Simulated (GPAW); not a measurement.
Records of electronic-structure calculations.

```json
{"subject": "Core-hole calculation of the Mn K edge in MnO2 (Fd-3m)", "lattice_ang": [[0.0, 4.02, 4.02], [4.02, 0.0, 4.02], [4.02, 4.02, 0.0]], "atoms": [["Mn", 0.125, 0.125, 0.125], ["Mn", 0.125, 0.125, 0.625], ["Mn", 0.625, 0.125, 0.125], ["Mn", 0.125, 0.625, 0.125], ["O", 0.361, 0.361, 0.361], ["O", 0.361, 0.361, 0.9171], ["O", 0.9171, 0.361, 0.361], ["O", 0.361, 0.9171, 0.361], ["O", 0.889, 0.889, 0.3329], ["O", 0.889, 0.889, 0.889], ["O", 0.889, 0.3329, 0.889], ["O", 0.3329, 0.889, 0.889]], "method": "X-ray absorption from dipole matrix elements to empty bands, plane-wave PAW LDA+U (and 1 further level or step)", "program": "GPAW 26.7.0", "settings_of_one_run": "Hubbard u Mn: 5 eV, absorber element Mn, edge K, core hole FCH, cutoff 500 eV, 3×3×3 k-mesh, smearing width 0.02 eV, collinear spin, charge keyword 0 e, hole distance 5.685 Å, k mesh spectrum 4×4×4, empty bands 100, core width tabulated 1.16 eV, starting moments 4 -4 4 -4 0 0 0 0 0 0 0 0 μB", "cost": "4 runs, 5 min in all on 4 MPI ranks of Intel Xeon Platinum 8488C (Sapphire Rapids), shared host (the runs of this entry)", "notes": "The holes are only 5.7 Å apart, so the shape is probably not converged with cell size; no larger cell was run here. The mesh is coarse (0.34 Å⁻¹ between points), so small maxima may be mesh ripples. The structure is a computed Materials Project entry and may be a hypothetical form.", "results": {"absorber_and_edge": "Mn K, atom 1 of the ground-state input (counted from 1)", "surroundings": "6 O at 1.90 Å (distorted octahedral, site symmetry -3m)", "highest_intensity_below_24_ev": "21.3 eV above the zero, height 4.80", "photon_energy_of_the_zero_spin_polarised_hole_raw": "6519.8 eV (LDA puts this hole about 15 eV below PBE, itself good to a few eV)"}}
```

[Logs are printed without paths, hosts, clocks, repeated set-up lines and the standing remarks that a program may print on its own settings, such as how far it seeks lower states.]

[Hosts, paths, dates, database ids (printed as entryN), source tags and the programs' standing remarks are cut or masked in the printed files.]

[Lists of maxima count a maximum above −3 eV only where it reaches 4 % of the highest in the window and stands out from its surroundings by 2 % of it (1.5 % where it reaches 55 %); shoulders and weaker maxima are passed over, and of the rest the first, up to two pre-edge ones and the few strongest are named.]
